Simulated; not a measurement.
**The substitutional impurity Cl_C in SiC (P6_3mc) at charge 0**

Wanted: the geometry of Cl_C at charge 0 in SiC (P6_3mc), and the states that it brings. We take a cell of 108 host atoms with 1 C taken out and 1 Cl put in.

Method: plane-wave PAW DFT, r2SCAN; relaxation and single points of a defect supercell.

## Step 1: Set-up

The cell holds 108 atoms: 54 Si, 53 C and 1 Cl. Its edges and angles: a = 9.236 Å, b = 9.236 Å, c = 15.108 Å, α = 90.0°, β = 90.0°, γ = 120.0°. It derives from SiC (space group P6_3mc). Nearest the centre at fractional (0.556, 0.444, 0.542): Cl59 at 0.00 Å, Si89 at 1.89 Å, Si53 at 1.89 Å, Si101 at 1.89 Å, Si51 at 1.89 Å, C23 at 3.08 Å, C47 at 3.08 Å, C11 at 3.08 Å.

The host's dielectric constants go in as inputs: (7.09, 7.09, 7.35) for the electrons alone, (10.43, 10.43, 10.95) with the ions, computed on the host (DFPT, PBEsol, on the r2SCAN cell), and a cell off the functional's own equilibrium shifts the ionic part.

The cell's shortest repeat is 9.2 Å.

Spin is on, and the cell's moment is fixed at 1 μB.

## Step 2: Geometry, r2SCAN

Each atom starts 0.05 Å or so off its site in a random direction: a symmetric start keeps its symmetry, and would miss off-centre moves and Jahn–Teller distortions. Forces are taken at one point at (¼, ¼, ¼). The electron count is odd, so at least one spin is unpaired; this run locks the moment at 1 μB.

Input file q0_M1.relax/input.yaml:

```yaml
crystal:
  lattice:
    - [3.07866498, 0.0, 0.0]
    - [-1.53933249, 2.66620208, 0.0]
    - [0.0, 0.0, 15.1078644]
  atoms:
    - { symbol: Si, position: [0.33333333, 0.66666667, 0.8329854] }
    - { symbol: Si, position: [0.66666667, 0.33333333, 0.3329854] }
    - { symbol: Si, position: [0.66666667, 0.33333333, 0.66650102] }
    - { symbol: Si, position: [0.33333333, 0.66666667, 0.16650102] }
    - { symbol: Si, position: [0.0, 0.0, 0.49972248] }
    - { symbol: Si, position: [0.0, 0.0, 0.99972248] }
    - { symbol: C, position: [0.0, 0.0, 0.87436694] }
    - { symbol: C, position: [0.0, 0.0, 0.37436694] }
    - { symbol: C, position: [0.33333333, 0.66666667, 0.70799668] }
    - { symbol: C, position: [0.66666667, 0.33333333, 0.20799668] }
    - { symbol: C, position: [0.66666667, 0.33333333, 0.54152848] }
    - { symbol: C, position: [0.33333333, 0.66666667, 0.04152848] }
  supercell: [3, 3, 1]
  defects: [{ substitution: { at: 58, symbol: Cl } }]
basis:
  ecutwfc: 500
  xc_grid: 2
hamiltonian:
  xc: r2scan
  pseudopotentials: { kind: paw, paw: { folder: soft_1 } }
kpoints:
  mp_grid: { grid: [1, 1, 1], shift: [0.25, 0.25, 0.25] }
magnetization:
  spin_polarized: true
  initial_magnetization: 1
  spin_locking: { lock_magnetization: hard }
scf:
  occupations: { method: fixed }
  max_iter: 60
output:
  forces: true
  charged_corrections:
    epsilon: [7.09, 7.09, 7.35]
    static_epsilon: [10.43, 10.43, 10.95]
relax:
  f_tol: 0.02
  max_steps: 80
  random_displacement: { amplitude: 0.05, seed: 1513 }
checkpoint:
  write: "../q0_M1.relax.run"
  compress: false
  write_wavefunctions: true
  write_every: 100000
```

Launch:

```
dft run input.yaml --threads 4 --pin off --max-ram 15073MiB --backend cpu --events-out ev --progress --plain --runs-dir out
```

Numbers of over 12 decimals in the logs are rounded to 6 here.

The log of the run:

```text
[... repeated set-up lines and file paths are left out, and long positions are rounded to six places ...]
Warning: This run holds its total moment fixed (magnetization.spin_locking.lock_magnetization: hard) and mixes its density by anderson or broyden (scf.mixing.algorithm, typed or taken by auto). [...]
Engine: dft, x86_64-unknown-linux-gnu
Pseudopotentials: kind: paw
Pseudopotential: Si, paw, valence charge 4, recommended cutoff 500 eV (meta_gga), soft_1/Si.paw
Pseudopotential: C, paw, valence charge 4, recommended cutoff 500 eV (meta_gga), soft_1/C.paw
Pseudopotential: Cl, paw, valence charge 7, recommended cutoff 500 eV (meta_gga), soft_1/Cl.paw
Functional definition: r2SCAN
  parameter k0 = 0.174
  parameter k1 = 0.065
  parameter a1 = 4.9479
  exchange = r2scan_x(k0 = k0, k1 = k1, a1 = a1)
  correlation = r2scan_c
Crystal: 108 atoms, lattice volume = 1116.095 Å³
Basis set: ecut = 500 eV, 28399 PW (Γ), exchange–correlation on 144×144×240 points (8 copies of the dense FFT grid, shifted against one another)
Bands: 326, of which v1, the nominal top of the filled ones, is band 218 counted from 1 (217 counted from 0)
Symmetry: 1 space group operations
k-points: 1
Non-local potential: Si, projectors of the file, l = 0: 2, l = 1: 2, l = 2: 1
Non-local potential: C, projectors of the file, l = 0: 2, l = 1: 2, l = 2: 1
Non-local potential: Cl, projectors of the file, l = 0: 2, l = 1: 2, l = 2: 1
PAW form: soft (Blöchl's): semilocal exchange-correlation on the pseudo side does not see the compensation charge
PAW frozen core: Si, regenerated for the run's functional (the file was generated under x = pbe(κ = 0.804, μ = 0.219515), c = pbe(β = 0.066725))
PAW frozen core: C, regenerated for the run's functional (the file was generated under x = pbe(κ = 0.804, μ = 0.219515), c = pbe(β = 0.066725))
PAW frozen core: Cl, regenerated for the run's functional (the file was generated under x = pbe(κ = 0.804, μ = 0.219515), c = pbe(β = 0.066725))
PAW one-centre angular grid: Si, 302 points (default); XC on 160 Gauss nodes
PAW one-centre angular grid: C, 302 points (default); XC on 219 of its mesh's 2255 points in the sphere
PAW one-centre angular grid: Cl, 302 points (default); XC on 160 Gauss nodes
Initial density: superposition of atomic densities (chi_scale 0.1, normalization cell, long waves kept (reshape's long-wave potential 0.56 eV rms))
Starting moments: Σ|m| = 1 μB on 108 of 108 sites
Initial wavefunctions: pseudopotential atomic-orbital guess
Functional: x = r2scan, c = r2scan; τ floored in thin density (d = 2e-4 eV/Å³)
SCF iter   1: F=—  HF=-49039.530082 eV  |F-HF|=—  |Δ(HF+E_count)|=         —  Δρ=7.33e-2 (↑7.29e-2 ↓7.33e-2)  dr2=3.70e2  dr2_τ=7.56e0  dr2_m=7.17e-3  M=1.000 μB ∫|m|=1.002 μB  β_m=1.20  ethr=3.10e-3  ⟨swp⟩=5.0  Hψ=2224  notcnv=0  defer=210
preconditioner: auto → Resta (q_TF=auto, 2.332 Å⁻¹)  ε∞=3.8  [insulator: Δε(μ)=0.121 eV  Ē_g=13.785 eV  n_scr=244 (ndim 8)  ℏωp=23.2 eV  f_vac=0.000  ε∞_Penn≈3.8]
spin=Collinear: Resta preconditioning applied to the charge; magnetization (m = ρ↑ − ρ↓) channel mixes plain (no charge-response kernel on spin).
SCF iter   2: F=—  HF=-48970.721061 eV  |F-HF|=—  |Δ(HF+E_count)|=    6.88e1  Δρ=4.22e-2 (↑4.21e-2 ↓4.22e-2)  dr2=1.11e2  dr2_τ=4.24e-1  dr2_m=1.37e-2  M=1.000 μB ∫|m|=1.139 μB  β_m=1.20  ethr=3.10e-3  ⟨swp⟩=4.0  Hψ=1130  notcnv=0  defer=212  κ⁻¹=1.0e0(r=1)
SCF iter   3: F=—  HF=-48950.305121 eV  |F-HF|=—  |Δ(HF+E_count)|=    2.04e1  Δρ=1.84e-2 (↑1.84e-2 ↓1.83e-2)  dr2=1.36e1  dr2_τ=5.71e-2  dr2_m=3.76e-2  M=1.000 μB ∫|m|=1.325 μB  β_m=1.20  ethr=3.10e-3  ⟨swp⟩=9.5  Hψ=2392  notcnv=0  defer=213  κ⁻¹=1.3e-1(r=2)
SCF iter   4: F=—  HF=-48950.634114 eV  |F-HF|=—  |Δ(HF+E_count)|=   3.29e-1  Δρ=1.20e-2 (↑1.20e-2 ↓1.19e-2)  dr2=4.85e0  dr2_τ=1.82e-2  dr2_m=2.00e-3  M=1.000 μB ∫|m|=1.218 μB  β_m=1.20  ethr=3.10e-3  ⟨swp⟩=5.0  Hψ=1128  notcnv=0  defer=212  κ⁻¹=9.1e-3(r=3)
SCF iter   5: F=—  HF=-48951.197793 eV  |F-HF|=—  |Δ(HF+E_count)|=   5.64e-1  Δρ=4.72e-3 (↑4.55e-3 ↓4.72e-3)  dr2=7.13e-1  dr2_τ=5.12e-3  dr2_m=4.84e-3  M=1.000 μB ∫|m|=1.185 μB  β_m=1.20  ethr=1.11e-3  ⟨swp⟩=8.0  Hψ=1046  notcnv=0  defer=214  κ⁻¹=1.0e-3(r=4)
SCF iter   6: F=—  HF=-48951.293026 eV  |F-HF|=—  |Δ(HF+E_count)|=   9.52e-2  Δρ=2.47e-3 (↑2.47e-3 ↓2.40e-3)  dr2=1.73e-1  dr2_τ=1.27e-3  dr2_m=1.23e-3  M=1.000 μB ∫|m|=1.176 μB  β_m=1.20  ethr=1.64e-4  ⟨swp⟩=7.5  Hψ=1127  notcnv=0  defer=214  κ⁻¹=6.2e-4(r=5)
SCF iter   7: F=—  HF=-48951.315214 eV  |F-HF|=—  |Δ(HF+E_count)|=   2.22e-2  Δρ=5.90e-4 (↑5.90e-4 ↓5.47e-4)  dr2=1.24e-2  dr2_τ=1.01e-4  dr2_m=3.66e-4  M=1.000 μB ∫|m|=1.151 μB  β_m=1.20  ethr=3.98e-5  ⟨swp⟩=8.5  Hψ=904  notcnv=0  defer=213  κ⁻¹=9.0e-5(r=6)
SCF iter   8: F=—  HF=-48951.317718 eV  |F-HF|=—  |Δ(HF+E_count)|=   2.50e-3  Δρ=3.80e-4 (↑3.80e-4 ↓3.77e-4)  dr2=3.68e-3  dr2_τ=2.68e-5  dr2_m=8.39e-6  M=1.000 μB ∫|m|=1.146 μB  β_m=1.20  ethr=2.84e-6  ⟨swp⟩=7.0  Hψ=900  notcnv=0  defer=213  κ⁻¹=6.8e-6(r=7)
SCF iter   9: F=—  HF=-48951.318319 eV  |F-HF|=—  |Δ(HF+E_count)|=   6.01e-4  Δρ=1.72e-4 (↑1.67e-4 ↓1.72e-4)  dr2=6.74e-4  dr2_τ=5.29e-6  dr2_m=9.61e-6  M=1.000 μB ∫|m|=1.149 μB  β_m=1.20  ethr=8.46e-7  ⟨swp⟩=2.5  Hψ=1093  notcnv=0  defer=213  κ⁻¹=2.1e-6(r=8)
SCF iter  10: F=—  HF=-48951.318687 eV  |F-HF|=—  |Δ(HF+E_count)|=   3.68e-4  Δρ=5.23e-5 (↑5.17e-5 ↓5.23e-5)  dr2=1.22e-4  dr2_τ=5.78e-7  dr2_m=5.69e-7  M=1.000 μB ∫|m|=1.148 μB  β_m=1.20  ethr=1.55e-7  ⟨swp⟩=3.0  Hψ=880  notcnv=0  defer=213  κ⁻¹=9.6e-7(r=8)
SCF iter  11: F=—  HF=-48951.318719 eV  |F-HF|=—  |Δ(HF+E_count)|=   3.22e-5  Δρ=1.68e-5 (↑1.64e-5 ↓1.68e-5)  dr2=8.43e-6  dr2_τ=6.41e-8  dr2_m=3.07e-7  M=1.000 μB ∫|m|=1.147 μB  β_m=1.20  ethr=2.30e-9  ⟨swp⟩=6.0  Hψ=2238  notcnv=0  κ⁻¹=1.8e-6(r=8)
SCF iter  12: F=-48951.318720 eV  HF=-48951.318721 eV  |F-HF|=7.21e-7  |Δ(HF+E_count)|=   2.28e-6  Δρ=1.00e-5 (↑9.93e-6 ↓1.00e-5)  dr2=3.14e-6  dr2_τ=1.86e-8  dr2_m=2.43e-8  M=1.000 μB ∫|m|=1.147 μB  ethr=1.94e-9  ⟨swp⟩=7.0  Hψ=1703  notcnv=0
SCF 1 converged in 12 iterations: F = -48951.318720 eV  dr2 = 3.14e-6
  greatest PAW one-centre occupation: 0.924 electrons in one spin orbital (limit 2), on the Cl atom at site 58 (counted from 0), in its partial waves of l = 0
relax step   1: F+E_penalty+E_count = -48951.31872039 eV  Δ(F+E_penalty+E_count) = +0.000e0 eV  max|allowed force component| = 8.248e0 eV/Å  Δτ_max = 0.0000 Å  (12 SCF iters, dr2 threshold 1.00e-5 eV, accepted)
[... the SCF cycles and remarks between the steps are left out from here to the last step ...]
[...]
SCF iter   2: F=—  HF=-48961.265815 eV  |F-HF|=—  |Δ(HF+E_count)|=   4.90e-4  Δρ=1.56e-4 (↑1.56e-4 ↓1.40e-4)  dr2=1.34e-3  dr2_τ=4.01e-6  dr2_m=2.17e-6  M=1.000 μB ∫|m|=1.254 μB  β_m=1.20  ethr=2.21e-6  ⟨swp⟩=2.0  Hψ=671  notcnv=0  defer=213  κ⁻¹=1.0e0(r=1)
SCF iter   3: F=—  HF=-48961.265694 eV  |F-HF|=—  |Δ(HF+E_count)|=   1.22e-4  Δρ=8.82e-5 (↑8.82e-5 ↓8.73e-5)  dr2=3.47e-4  dr2_τ=5.37e-7  dr2_m=2.85e-7  M=1.000 μB ∫|m|=1.251 μB  β_m=1.20  ethr=3.08e-7  ⟨swp⟩=2.0  Hψ=733  notcnv=0  defer=213  κ⁻¹=1.7e-2(r=2)
SCF iter   4: F=—  HF=-48961.265678 eV  |F-HF|=—  |Δ(HF+E_count)|=   1.57e-5  Δρ=3.11e-5 (↑2.98e-5 ↓3.11e-5)  dr2=3.69e-5  dr2_τ=1.24e-7  dr2_m=2.33e-7  M=1.000 μB ∫|m|=1.250 μB  β_m=1.20  ethr=7.99e-8  ⟨swp⟩=2.0  Hψ=880  notcnv=0  defer=210  κ⁻¹=3.5e-3(r=3)
SCF iter   5: F=—  HF=-48961.265238 eV  |F-HF|=—  |Δ(HF+E_count)|=   4.40e-4  Δρ=1.57e-5 (↑1.41e-5 ↓1.57e-5)  dr2=9.25e-6  dr2_τ=2.60e-8  dr2_m=1.58e-7  M=1.000 μB ∫|m|=1.252 μB  β_m=1.20  ethr=8.48e-9  ⟨swp⟩=3.0  Hψ=828  notcnv=0  defer=208  κ⁻¹=4.2e-4(r=4)
SCF iter   6: F=—  HF=-48961.265244 eV  |F-HF|=—  |Δ(HF+E_count)|=   6.09e-6  Δρ=6.01e-6 (↑5.54e-6 ↓6.01e-6)  dr2=1.18e-6  dr2_τ=4.82e-9  dr2_m=6.00e-8  M=1.000 μB ∫|m|=1.254 μB  β_m=1.20  ethr=2.13e-9  ⟨swp⟩=3.0  Hψ=883  notcnv=0  defer=208  κ⁻¹=7.5e-5(r=5)
SCF iter   7: F=—  HF=-48961.265245 eV  |F-HF|=—  |Δ(HF+E_count)|=   1.24e-6  Δρ=3.19e-6 (↑2.99e-6 ↓3.19e-6)  dr2=3.72e-7  dr2_τ=1.23e-9  dr2_m=1.77e-8  M=1.000 μB ∫|m|=1.255 μB  β_m=1.20  ethr=2.70e-10  ⟨swp⟩=3.0  Hψ=1005  notcnv=0  defer=208  κ⁻¹=2.2e-5(r=6)
SCF iter   8: F=—  HF=-48961.265246 eV  |F-HF|=—  |Δ(HF+E_count)|=   4.58e-7  Δρ=1.36e-6 (↑1.01e-6 ↓1.36e-6)  dr2=5.38e-8  dr2_τ=1.89e-10  dr2_m=3.91e-9  M=1.000 μB ∫|m|=1.256 μB  β_m=1.20  ethr=2.30e-11  ⟨swp⟩=3.0  Hψ=2304  notcnv=0  κ⁻¹=4.5e-6(r=7)
SCF iter   9: F=—  HF=-48961.265246 eV  |F-HF|=—  |Δ(HF+E_count)|=   6.16e-8  Δρ=7.72e-7 (↑6.42e-7 ↓7.72e-7)  dr2=2.25e-8  dr2_τ=5.33e-11  dr2_m=6.67e-10  M=1.000 μB ∫|m|=1.256 μB  β_m=1.20  ethr=1.24e-11  ⟨swp⟩=5.0  Hψ=1858  notcnv=0  κ⁻¹=8.8e-7(r=8)
SCF iter  10: F=-48961.265246 eV  HF=-48961.265246 eV  |F-HF|=3.93e-10  |Δ(HF+E_count)|=   1.88e-8  Δρ=3.65e-7 (↑3.65e-7 ↓2.82e-7)  dr2=4.45e-9  dr2_τ=1.53e-11  dr2_m=2.26e-10  M=1.000 μB ∫|m|=1.256 μB  ethr=5.16e-12  ⟨swp⟩=5.0  Hψ=1855  notcnv=0
SCF 14 converged in 10 iterations: F = -48961.265246 eV  dr2 = 4.45e-9
relax step  14: F+E_penalty+E_count = -48961.26524599 eV  Δ(F+E_penalty+E_count) = -6.511e-4 eV  max|allowed force component| = 1.603e-2 eV/Å  Δτ_max = 0.0075 Å  (10 SCF iters, accepted)
NSCF: frozen V_eff on 1 k-points
the band table was solved once a step of the walk had ended and its energy, with any forces and stress, was formed, with the checks that follow a solve (3473 applications of the Hamiltonian). They found nothing against the state; [...]
iter 1 solved again at ethr=1.03e-12 eV; its pass at ethr=3.10e-3 eV (dr2=4.48e-9 eV) is discarded
SCF iter   1: F=—  HF=-48961.265246 eV  |F-HF|=—  |Δ(HF+E_count)|=         —  Δρ=3.65e-7 (↑3.65e-7 ↓2.82e-7)  dr2=4.45e-9  dr2_τ=1.53e-11  dr2_m=2.26e-10  M=1.000 μB ∫|m|=1.256 μB  β_m=1.20  ethr=1.03e-12  ⟨swp⟩=2.0  Hψ=2156  notcnv=0
SCF iter   2: F=-48961.265246 eV  HF=-48961.265246 eV  |F-HF|=2.47e-10  |Δ(HF+E_count)|=  4.80e-10  Δρ=2.39e-7 (↑2.39e-7 ↓2.35e-7)  dr2=2.67e-9  dr2_τ=6.02e-12  dr2_m=4.89e-11  M=1.000 μB ∫|m|=1.256 μB  ethr=1.02e-12  ⟨swp⟩=3.0  Hψ=1098  notcnv=0
SCF 15 converged in 2 iterations: F = -48961.265246 eV  dr2 = 2.67e-9
NSCF: frozen V_eff on 1 k-points
the band table was solved once a step of the walk had ended and its energy, with any forces and stress, was formed, with the checks that follow a solve (2108 applications of the Hamiltonian). They found nothing against the state; [...]
SCF converged after 2 iterations
Stability not checked: this state was not tested for a lower state beside it, because the mixer in use, unlike msr1, does not test its closes by its own steps (another_mixer; see scf.mixing.algorithm and scf.lower_state_search)
Magnetization: 1.0000 μB (218.0000 up, 217.0000 down)
Absolute magnetization: 1.2608 μB (∫|ρ↑−ρ↓|, with the PAW one-centre terms)
Spin contamination: 0.0281 ħ² per cell (⟨S²⟩ above its minimum at these occupations)
Per-site moments (μB) at R_I (Å): [(0.000569009, 0.772338), (0.0001226, 0.770551), (0.00130674, 0.767585), [... 105 left out ...]
Free energy (F): -48961.265246 eV
Harris-Foulkes:  -48961.265246 eV  (|F-HF|=2.47e-10)
Internal energy: -48961.265246 eV  (E = F + TS)
E sigma→0 (E₀):  -48961.265246 eV
Fermi energy:    11.777200 (↑ 11.777200, ↓ 11.605089) eV
--- Per-component energies (eV) ---
  E_band       = 1392.482576
  E_kinetic    = 7300.493995
  E_local      = -5179.600064  (includes V_loc(G=0)·N_el)
  E_nonlocal   = 2391.839025
  E_hartree    = 1759.192123
  E_xc         = -5543.060744
  E_vxc        = -6438.342427  (∫ρ·V_xc dr)
  E_paw        = -34041.124972  (= ΣΔE_a)
  E_vpaw       = -500.455282  (= ΣTr[D̂ρ^β])
  E_aug_tail   = 0.000814  (compensation charges beyond the density's cutoff)
  E_vtau       = 300.162400  (kinetic-family band-sum trace: ∫τ·v_τ [+ j·A + Jᵃ·Aᵃ] dr)
  E_ewald      = -15643.428613
  E_core_change = -5.576810  (= ΣΔE_core)
  E_smearing   = -0.000000  (= −TS)
  E_closure    = 0.000000  (closes the sum)
  Σ components = -48961.265246   (vs F -48961.265246, Δ=0.00e0)
--- Forces (eV/Å), atoms counted from 1 ---
  atom   1  Si    -0.00000966    -0.00146216     0.00316955
  atom   2  Si    -0.00037370    -0.00595750    -0.00016287
  [... 8 atoms left out ...]
  atom  11  C      0.00264504     0.00235564     0.00017257
  [... 11 atoms left out ...]
  atom  23  C      0.00512728    -0.00045893    -0.00283379
  [... 23 atoms left out ...]
  atom  47  C     -0.00257949    -0.00028272    -0.00445449
  [... 3 atoms left out ...]
  atom  51  Si    -0.00714450     0.00052259     0.01377306
  [... 1 atom left out ...]
  atom  53  Si     0.00039829     0.00643143     0.00203187
  [... 5 atoms left out ...]
  atom  59  Cl    -0.01403695    -0.00297054    -0.01572692
  [... 11 atoms left out ...]
  atom  71  C      0.00240675    -0.00373541    -0.00749774
  [... 17 atoms left out ...]
  atom  89  Si    -0.00215139    -0.00305278    -0.00529054
  [... 11 atoms left out ...]
  atom 101  Si    -0.01602894    -0.00254083    -0.00206589
  [... 5 atoms left out ...]
  atom 107  C      0.00255010     0.00537023     0.00150556
  [... 1 atom left out ...]
  max |Σ_I F_I| component: 3.02e-2 eV/Å
--- Band table (eV) ---
  k-point 0 ↑: bands = ["-9.4575", "-6.4046", "-6.1146", "-5.9647", [... 318 left out ...] "18.1799", "18.2227", "18.2569", "18.2664"]
  k-point 0 ↓: bands = ["-9.4243", "-6.3855", "-6.1004", "-5.9361", [... 318 left out ...] "18.1965", "18.2337", "18.2699", "18.2799"]
--- Relaxed structure (14 steps of the walk, 12 accepted, 0 SCFs on fresh bases) ---
  F+E_penalty+E_count = -48961.26524599 eV   max|allowed force component| = 1.603e-2 eV/Å
  atoms:
    - { symbol: Si, position: [0.111415, 0.220861, 0.833418] }
    - { symbol: Si, position: [0.219709, 0.108960, 0.330555] }
    [... 8 atoms left out ...]
    - { symbol: C, position: [0.220098, 0.107990, 0.541982] }
    [... 11 atoms left out ...]
    - { symbol: C, position: [0.218336, 0.443721, 0.541307] }
    [... 23 atoms left out ...]
    - { symbol: C, position: [0.549217, 0.105379, 0.543408] }
    [... 3 atoms left out ...]
    - { symbol: Si, position: [0.555262, 0.443706, 0.707482] }
    [... 1 atom left out ...]
    - { symbol: Si, position: [0.291830, 0.313280, 0.491883] }
    [... 5 atoms left out ...]
    - { symbol: Cl, position: [0.553673, 0.445131, 0.542435] }
    [... 11 atoms left out ...]
    - { symbol: C, position: [0.555076, 0.780270, 0.541337] }
    [... 17 atoms left out ...]
    - { symbol: Si, position: [0.700853, 0.298094, 0.486900] }
    [... 11 atoms left out ...]
    - { symbol: Si, position: [0.685561, 0.706710, 0.491986] }
    [... 5 atoms left out ...]
    - { symbol: C, position: [0.890902, 0.778709, 0.542079] }
    [... 1 atom left out ...]
```

The job ended after 7.2 min (4 threads of Intel Xeon 6975P-C (Granite Rapids), shared host; peak memory 5.4 GiB).

The steps of the relaxation:

```
step  energy less that of the first step (eV)  largest force component (eV/Å)
   1                                   0.0000                          8.2479
   2                                  -6.4943                          4.7923
   3                                  -9.4265                          1.3996
   4                                  -9.8362                          0.5049
   5                                  -9.8443                          0.7435
   6                                  -9.9173                          0.1206
   7                                  -9.9217                          0.1209
   8                                  -9.9259                          0.1211
   9                                  -9.9321                          0.2082
  10                                  -9.8884                          0.3540
  11                                  -9.9447                          0.0709
  12                                  -9.9459                          0.0422
  13                                  -9.9454                          0.0847
  14                                  -9.9465                          0.0160
```

Relaxation steps 10, 13 were tried and not accepted.

The atoms that moved most (Å, from the sites as typed, ahead of the random displacement, the mean shift of all atoms taken out):

```
 atom      dx      dy      dz  length
 Si51   0.001   0.000   0.621   0.621
 Si89   0.479  -0.276  -0.192   0.585
 Si53  -0.290  -0.155  -0.117   0.349
Si101  -0.010   0.326  -0.116   0.346
  C93   0.046   0.032   0.021   0.060
  C47  -0.032  -0.040   0.030   0.059
  C95   0.016   0.047   0.032   0.059
  C45  -0.003  -0.054   0.020   0.058
```

The largest force component ends at 0.0160 eV/Å, within the tolerance of 0.02 eV/Å. The energy fell by 9.95 eV, counted from the randomly displaced start.

Neighbours of Cl59 at the end:

```
 atom  distance (Å)
Si101         2.227
 Si53         2.229
 Si51         2.494
 Si89         2.498
  C71         3.089
  C23         3.091
  C57         3.095
  C11         3.098
 C107         3.098
  C95         3.115
  C47         3.118
  C45         3.122
  C93         3.124
 C104         3.135
  C56         3.136
  C92         3.152
```

[end of part 1 of 2]

[Logs are printed without paths, hosts, clocks, repeated set-up lines and the standing remarks that a program may print on its own settings, such as how far it seeks lower states.]

[Hosts, paths, dates, database ids (printed as entryN), source tags and the programs' standing remarks are cut or masked in the printed files.]

[A defect's name tells the site on which it was built; relaxed atoms can leave that site.]

[For some hosts the program warned that the k-mesh of the response run may be too coarse for force constants and the static dielectric constant; such warnings are not shown here.]
